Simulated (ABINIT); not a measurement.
# H6PbCNCl3 (Pm): changed settings of a GW run in ABINIT, part 2 of 2

Aim: change inputs of a GW run on H6PbCNCl3 (Pm) and see what moves.

ABINIT 10.8.3; LDA and many-body steps on it, plane waves. Known limits of the many-body steps: not at the basis limit; exchange with frozen shells missing; no spin-orbit coupling; coarse k mesh.

So far. Step 2 (Screening, 2×2×2 mesh, 145 bands, screening to 108.8 eV): Local fields lower ε∞ by 13 %. On a Γ-centred mesh this coarse the value itself is usually too large, while a short band sum pulls it down. Step 3 (Base): The gap on the mesh goes from 2.38 eV to 3.93 eV, a correction of +1.55 eV.

**6. Exchange cutoff**

Level of this step: G0W0 on LDA, plane waves, norm-conserving pseudopotentials (ABINIT).

Contents of run.abi:

```
acell 3*1.0 Angstrom
rprim 
  5.752832000000 0.000000000000 0.000000000000
  0.000000000000 5.764671000000 0.000000000000
  -0.002604000000 0.000000000000 5.855201000000
ntypat 5
znucl 1 82 6 7 17
natom 12
typat 1 1 1 1 1 1 2 3 4 5 5 5
xred 
  0.879476000000 0.500000000000 0.790423000000
  0.813252000000 0.344072000000 0.047387000000
  0.813252000000 0.655928000000 0.047387000000
  0.229661000000 0.354316000000 0.978538000000
  0.229661000000 0.645684000000 0.978538000000
  0.170957000000 0.500000000000 0.216412000000
  0.473988000000 0.000000000000 0.483874000000
  0.894268000000 0.500000000000 0.976848000000
  0.144932000000 0.500000000000 0.040731000000
  0.427891000000 0.000000000000 0.975558000000
  0.429192000000 0.500000000000 0.520036000000
  0.971826000000 0.000000000000 0.439660000000
pp_dirpath "pseudos"
pseudos "H.upf, Pb.upf, C.upf, N.upf, Cl.upf"
ecut 37
ngkpt 2 2 2
nshiftk 1
shiftk 0 0 0
kptopt 1
chksymbreak 0
istwfk *1
occopt 1
irdwfk 1
optdriver 4
nband 145
gwcalctyp 0
ecutsigx 11.1
symsigma 1
nkptgw 2
kptgw 
  0.5000000000 0.5000000000 0.5000000000
  0.0000000000 0.0000000000 0.0000000000
bdgw 
  24 27
  24 27
ecuteps 4
irdscr 1
ppmodel 1
indata_prefix "in"
outdata_prefix "out"
tmpdata_prefix "tmp"
```

The run is started by

```sh
$ OMP_NUM_THREADS=1 mpirun -n 8 abinit run.abi > log
```

Log:

```text
.Version 10.8.3 of ABINIT. v10.8.2 released Aug 2026.

 Symmetries : space group Pm (#  6); Bravais mP (primitive monocl.)
[... echo of the input left out ...]
== DATASET  1 ==================================================================
-   mpi_nproc: 8, omp_nthreads: 1 (-1 if OMP is not activated)

--- !DatasetInfo
iteration_state: {dtset: 1, }
dimensions: {natom: 12, nkpt: 8, mband: 145, nsppol: 1, nspinor: 1, nspden: 1, mpw: 14134, }
cutoff_energies: {ecut:  37.0, pawecutdg:  -1.0, }
electrons: {nelect:   5.00000000E+01, charge:   0.00000000E+00, occopt:   1.00000000E+00, tsmear:   1.00000000E-02, }

 SIGMA: Calculation of the GW corrections

 Based on a program developped by R.W. Godby, V. Olevano, G. Onida, and L. Reining.
 Incorporated in ABINIT by V. Olevano, G.-M. Rignanese, and M. Torrent.
.Using double precision arithmetic ; gwpc =  8

[... cell and pseudopotentials left out ...]
--------------------------------------------------------------------------------

 ==== K-mesh for the wavefunctions ====
 Number of points in the irreducible wedge :     8
[... list of points left out ...]
 Together with  2 symmetry operations and time-reversal symmetry
 yields     8 points in the full Brillouin Zone.

 ==== Q-mesh for screening function ====
 Number of points in the irreducible wedge :     8
[... list of points left out ...]
 Together with  2 symmetry operations and time-reversal symmetry
 yields     8 points in the full Brillouin Zone.

 vcoul_init : cutoff-mode = AUXILIARY_FUNCTION
 q-points for optical limit:   1
     1)      0.000010    0.000020    0.000030
 setmesh: FFT mesh size selected  =    48x   48x   48
          total number of points  =       110592

 Number of electrons calculated from density =   50.0000; Expected =   50.0000
[...]
number of omega for Sigma on real axis              0
 max omega for Sigma on real axis  [eV]           0.00
 zcut for avoiding poles [eV]                     0.10

 EPSILON^-1 parameters (SCR file):
 dimension of the eps^-1 matrix on file            485
 dimension of the eps^-1 matrix used               485
 number of plane-waves for wavefunctions         14083
 number of bands                                   145
 number of q-points in IBZ                           8
 number of frequencies                               2
 number of real frequencies                          1
 number of imag frequencies                          1

 matrix elements of self-energy operator (all in [eV])

 Perturbative Calculation

--- !SelfEnergy_ee
iteration_state: {dtset: 1, }
kpoint     : [   0.500,    0.500,    0.500, ]
spin       : 1
KS_gap     :    2.382
QP_gap     :    3.927
Delta_QP_KS:    1.545
data: !SigmaeeData |
     Band     E0 <VxcDFT>   SigX SigC(E0)      Z dSigC/dE  Sig(E)    E-E0       E
       24  -1.408 -13.913 -18.250   3.125   0.769  -0.301 -14.844  -0.932  -2.340
       25  -0.282 -14.758 -17.476   1.946   0.788  -0.269 -15.366  -0.608  -0.890
       26   2.100 -10.321  -6.640  -2.536   0.818  -0.222  -9.384   0.937   3.037
[...]
--- !SelfEnergy_ee
iteration_state: {dtset: 1, }
kpoint     : [   0.000,    0.000,    0.000, ]
spin       : 1
KS_gap     :    5.552
QP_gap     :    7.557
Delta_QP_KS:    2.004
data: !SigmaeeData |
     Band     E0 <VxcDFT>   SigX SigC(E0)      Z dSigC/dE  Sig(E)    E-E0       E
[...]
26   3.990  -7.968  -3.623  -3.067   0.840  -0.191  -6.895   1.073   5.063
       27   5.040 -11.053  -6.925  -2.879   0.803  -0.245 -10.049   1.003   6.043

== END DATASET(S) ==============================================================
================================================================================

 -outvars: echo values of variables after computation  --------
           etotal      0.0000000000E+00
            nband         145
             nkpt           8
          spgroup           6
 [... the other variables as echoed above ...]

 Calculation completed.
```

Elapsed: 16 s, on 8 MPI ranks of Arm Neoverse V2, shared host; peak memory 3.2 GiB.

Numbers from this step:

```yaml
g0w0_gap_on_the_points_computed: 3.927 eV
starting_gap_on_the_mesh: 2.382 eV
k_of_the_valence_top: 0.5, 0.5, 0.5
k_of_the_conduction_bottom: 0.5, 0.5, 0.5
z_at_the_valence_top: 0.788
z_at_the_conduction_bottom: 0.818
least_direct_g0w0_gap_on_the_computed_points: 3.927 eV
```

**7. Broadening of the poles**

run.abi: that of step 6 with these lines changed.

```diff
@@ -36,3 +36,3 @@
 gwcalctyp 0
-ecutsigx 11.1
+ecutsigx 37
 symsigma 1
@@ -48,2 +48,3 @@
 ppmodel 1
+zcut 1.0 eV
 indata_prefix "in"
```

Log:

```text
.Version 10.8.3 of ABINIT. v10.8.2 released Aug 2026.

 Symmetries : space group Pm (#  6); Bravais mP (primitive monocl.)
[... echo of the input left out ...]
== DATASET  1 ==================================================================
-   mpi_nproc: 8, omp_nthreads: 1 (-1 if OMP is not activated)

--- !DatasetInfo
iteration_state: {dtset: 1, }
dimensions: {natom: 12, nkpt: 8, mband: 145, nsppol: 1, nspinor: 1, nspden: 1, mpw: 14134, }
cutoff_energies: {ecut:  37.0, pawecutdg:  -1.0, }
[...]
Band     E0 <VxcDFT>   SigX SigC(E0)      Z dSigC/dE  Sig(E)    E-E0       E
[...]
26   3.990  -7.968  -3.630  -3.067   0.840  -0.191  -6.901   1.067   5.057
       27   5.040 -11.053  -6.932  -2.878   0.803  -0.245 -10.055   0.998   6.037

== END DATASET(S) ==============================================================
================================================================================

 -outvars: echo values of variables after computation  --------
           etotal      0.0000000000E+00
            nband         145
             nkpt           8
          spgroup           6
 [... the other variables as echoed above ...]

 Calculation completed.
```

The job ended after 17 s (8 MPI ranks; peak memory 3.3 GiB; 2.2 min of CPU time).

Numbers from this step:

| Quantity | Value |
| --- | --- |
| G0W0 gap on the points computed | 3.927 eV |
| starting gap on the mesh | 2.382 eV |
| k of the valence top | 0.5, 0.5, 0.5 |
| k of the conduction bottom | 0.5, 0.5, 0.5 |
| least direct G0W0 gap on the computed points | 3.927 eV |

Against G0W0 in ABINIT (2×2×2 mesh, 145 bands, screening to 108.8 eV, Godby-Needs plasmon pole), the gap moves by +0.000 eV.

**8. A keyword of another program**

run.abi: that of step 7 with these lines changed.

```diff
@@ -48,3 +48,3 @@
 ppmodel 1
-zcut 1.0 eV
+ecut_chi 100
 indata_prefix "in"
```

Log:

```text
.Version 10.8.3 of ABINIT. v10.8.2 released Aug 2026.

 Symmetries : space group Pm (#  6); Bravais mP (primitive monocl.)
================================================================================
 Values of the parameters that define the memory need of the present run
     intxc =       0    ionmov =       0      iscf =       7    lmnmax =       6
     lnmax =       6     mgfft =      64  mpssoang =       3    mqgrid =    3030
     natom =      12  nloc_mem =       1    nspden =       1   nspinor =       1
    nsppol =       1      nsym =       2    n1xccc =    2501    ntypat =       5
    occopt =       1   xclevel =       1
-    mband =         145        mffmem =           1         mkmem =           1
       mpw =       14134          nfft =      230400          nkpt =           8
================================================================================
  Rough estimation (10% accuracy) of disk space for files :
================================================================================

--------------------------------------------------------------------------------
------------- Echo of variables that govern the present computation ------------
--------------------------------------------------------------------------------
 -outvars: echo values of preprocessed input variables --------
            acell      1.8897261259E+00  1.8897261259E+00  1.8897261259E+00 Bohr

             bdgw          24      27      24      27
      chksymbreak           0
             ecut      3.70000000E+01 Hartree
          ecuteps      4.00000000E+00 Hartree
         ecutsigx      3.70000000E+01 Hartree
          ecutwfn      3.70000000E+01 Hartree
-          fftalg         312
           irdscr           1
           irdwfk           1

[...]
npwwfn       14083
             nsym           2
           ntypat           5
              occ      2.000000  2.000000  2.000000  2.000000  2.000000  2.000000
                       2.000000  2.000000  2.000000  2.000000  2.000000  2.000000
                       2.000000  2.000000  2.000000  2.000000  2.000000  2.000000
                       2.000000  2.000000  2.000000  2.000000  2.000000  2.000000
[...]
0.000000  0.000000  0.000000  0.000000  0.000000  0.000000
   [... 14 further rows ...]
                       0.000000  0.000000  0.000000  0.000000  0.000000  0.000000
                       0.000000
        optdriver           4
            rprim      5.7528320000E+00  0.0000000000E+00  0.0000000000E+00
[...]
spgroup           6

             xred      8.7947600000E-01  5.0000000000E-01  7.9042300000E-01
[...]
4.2919200000E-01  5.0000000000E-01  5.2003600000E-01
                       9.7182600000E-01  0.0000000000E+00  4.3966000000E-01
            znucl        1.00000   82.00000    6.00000    7.00000   17.00000

================================================================================

 chkinp: Checking input parameters for consistency.

--- !ERROR
message: |
    Found token: `ECUT_CHI` in the input file.
    This name is not one of the registered input variable names (see
    Action: check your input file. Perhaps you mistyped the input variable,
    or specified "img", although this was not permitted for this input variable.

--- !ERROR
message: |
    Found token: `ECUT_CHI` in the input file.
    This name is not one of the registered input variable names (see
    Action: check your input file. Perhaps you mistyped the input variable,
    or specified "img", although this was not permitted for this input variable.

--- from the log ---
Found token: `ECUT_CHI` in the input file.
    This name is not one of the registered input variable names (see
    Action: check your input file. Perhaps you mistyped the input variable,
    or specified "img", although this was not permitted for this input variable.
```

Wall time 0.81 s (8 MPI ranks); peak memory 0.05 GiB.

The run stopped with an error after 0.81 s.

The program's words: Found token: `ECUT_CHI` in the input file. This name is not one of the registered input variable names (see Action: check your input file. Perhaps you mistyped the input variable, or specified "img", although this was not permitted for this input variable.

The fault put into this input: a keyword of another program.

**9. Unknown plasmon-pole model**

run.abi: that of step 8 with these lines changed.

```diff
@@ -47,4 +47,3 @@
 irdscr 1
-ppmodel 1
-ecut_chi 100
+ppmodel 7
 indata_prefix "in"
```

Log:

```text
.Version 10.8.3 of ABINIT. v10.8.2 released Aug 2026.

 Symmetries : space group Pm (#  6); Bravais mP (primitive monocl.)
================================================================================
 Values of the parameters that define the memory need of the present run
     intxc =       0    ionmov =       0      iscf =       7    lmnmax =       6
     lnmax =       6     mgfft =      64  mpssoang =       3    mqgrid =    3030
     natom =      12  nloc_mem =       1    nspden =       1   nspinor =       1
    nsppol =       1      nsym =       2    n1xccc =    2501    ntypat =       5
    occopt =       1   xclevel =       1
-    mband =         145        mffmem =           1         mkmem =           1
       mpw =       14134          nfft =      230400          nkpt =           8
================================================================================
  Rough estimation (10% accuracy) of disk space for files :
================================================================================

--------------------------------------------------------------------------------
------------- Echo of variables that govern the present computation ------------
--------------------------------------------------------------------------------
 -outvars: echo values of preprocessed input variables --------
            acell      1.8897261259E+00  1.8897261259E+00  1.8897261259E+00 Bohr

             bdgw          24      27      24      27
      chksymbreak           0
             ecut      3.70000000E+01 Hartree
          ecuteps      4.00000000E+00 Hartree
         ecutsigx      3.70000000E+01 Hartree
          ecutwfn      3.70000000E+01 Hartree
-          fftalg         312
           irdscr           1
           irdwfk           1

[...]
pspatm : epsatm=    5.30777321
         --- l  ekb(1:nproj) -->
[...]
pspatm: atomic psp has been read  and splines computed

- Cl Generated using ONCVPSP code by D. R. Hamann
- 17.00000   7.00000  180309                  znucl, zion, pspdat
12 -1012 2 -1 1016                            pspcod,pspxc,lmax,lloc,mmax
     nproj     2     2     2
  pspatm : epsatm=    8.88507506
         --- l  ekb(1:nproj) -->
[...]
1    3.854313    1.104197
             2   -2.920207   -0.831515
 pspatm: atomic psp has been read  and splines computed

   4.12908927E+03                                ecore*ucvol(ha*bohr**3)
--------------------------------------------------------------------------------

 ==== K-mesh for the wavefunctions ====
 Number of points in the irreducible wedge :     8
 Reduced coordinates and weights :

     1)     0.00000000E+00  0.00000000E+00  0.00000000E+00       0.12500
     2)     5.00000000E-01  0.00000000E+00  0.00000000E+00       0.12500
     3)     0.00000000E+00  5.00000000E-01  0.00000000E+00       0.12500
[...]
Together with  2 symmetry operations and time-reversal symmetry
 yields     8 points in the full Brillouin Zone.

 ==== Q-mesh for screening function ====
 Number of points in the irreducible wedge :     8
 Reduced coordinates and weights :

[...]
7)     0.00000000E+00  5.00000000E-01  5.00000000E-01       0.12500
     8)     5.00000000E-01  5.00000000E-01  5.00000000E-01       0.12500

 Together with  2 symmetry operations and time-reversal symmetry
 yields     8 points in the full Brillouin Zone.

 vcoul_init : cutoff-mode = AUXILIARY_FUNCTION
 q-points for optical limit:   1
     1)      0.000010    0.000020    0.000030
 setmesh: FFT mesh size selected  =    60x   60x   64
          total number of points  =       230400

 Number of electrons calculated from density =   50.0000; Expected =   50.0000
 average of density, n =  0.038157
 r_s =    1.8427
 omega_plasma =   18.8427 [eV]

--- !BUG
message: |
    Wrong ppm%model: 7

--- !BUG
message: |
    Wrong ppm%model: 7

--- from the log ---
Wrong ppm%model: 7
```

The job ended after 3.9 s (8 MPI ranks; peak memory 0.4 GiB).

The run stopped with an error after 3.9 s.

The program's words: Wrong ppm%model: 7

The fault put into this input: unknown plasmon-pole model.

**10. Side by side**

Times are wall times on 8 MPI ranks of Arm Neoverse V2, shared host, good to a factor of about two. A run's time includes the screening step that it read.

```
                                 run   mesh  bands  screening cutoff (eV)  DFT gap (eV)  gap on the mesh (eV)  direct (eV)  ε∞ used     time
                                base  2×2×2    145                  108.8         2.382                 3.927        3.927     5.09  1.8 min
smaller part of the screening matrix  2×2×2    145                   54.4         2.382                 3.845        3.845     5.09  1.7 min
                       scissors in G  2×2×2    145                  108.8         2.382                 4.033        4.033     5.09  1.8 min
                     exchange cutoff  2×2×2    145                  108.8         2.382                 3.927        3.927     5.09  1.8 min
             broadening of the poles  2×2×2    145                  108.8         2.382                 3.927        3.927     5.09  1.8 min
```

**11. Results**

```json
{
  "base": "3.927 eV",
  "smaller part of the screening matrix": "3.845 eV",
  "scissors in G": "4.033 eV",
  "exchange cutoff": "3.927 eV",
  "broadening of the poles": "3.927 eV",
  "known limits": "not at the basis limit; exchange with frozen shells missing; no spin-orbit coupling; coarse k mesh"
}
```

What this shows: Smaller part of the screening matrix: −0.082 eV against base (keys changed: ecuteps). Scissors in G: +0.106 eV against base (keys changed: mbpt_sciss). Exchange cutoff: no change against base (keys changed: ecutsigx). Broadening of the poles: no change against base (keys changed: zcut). Bands and cutoff are finite, so the gap is not at the basis limit. The miss can reach some tenths of an eV and take either sign; the mesh is an error of its own. In the G0W0 runs levels were corrected at 2 k points alone, so a gap called «on the mesh» is the least over those, and an edge elsewhere would be missed. The 2×2×2 mesh is coarse for this cell, which bears on the long-range parts of exchange and screening. Where an edge is built on 6p states of lead, bismuth or thallium, scalar-relativistic gaps usually stand too wide, by a few tenths to over one eV. The norm-conserving file of at least one element keeps a d shell over frozen s and p shells of the same row. Exchange with those shells is missing from the self-energy, an error of 0.3 to 0.9 eV in cases checked, whose sign depends on which edge lies on those atoms. The many-body steps are scalar-relativistic: spin-orbit coupling is not in them.

[Paths, hosts, dates, memory and timing lines, banners, echoed tables and standing remarks are left out of the program output.]

[Logs are printed without paths, hosts, clocks, repeated set-up lines and the standing remarks that a program may print on its own settings, such as how far it seeks lower states.]

[Runs of the session that timed out or met a known fault of the program may be left out.]

[Hosts, paths, dates, database ids (printed as entryN), source tags and the programs' standing remarks are cut or masked in the printed files.]

[G0W0 gaps are taken among the corrected bands and points alone; a level outside them can change the order at an edge.]

[Where the unnamed code stands beside ABINIT at settings called matched, ABINIT's density can come from a denser mesh and the files from another edition; pairs whose starting gaps differed by over 0.03 eV were left out, so agreement reads better than it is.]
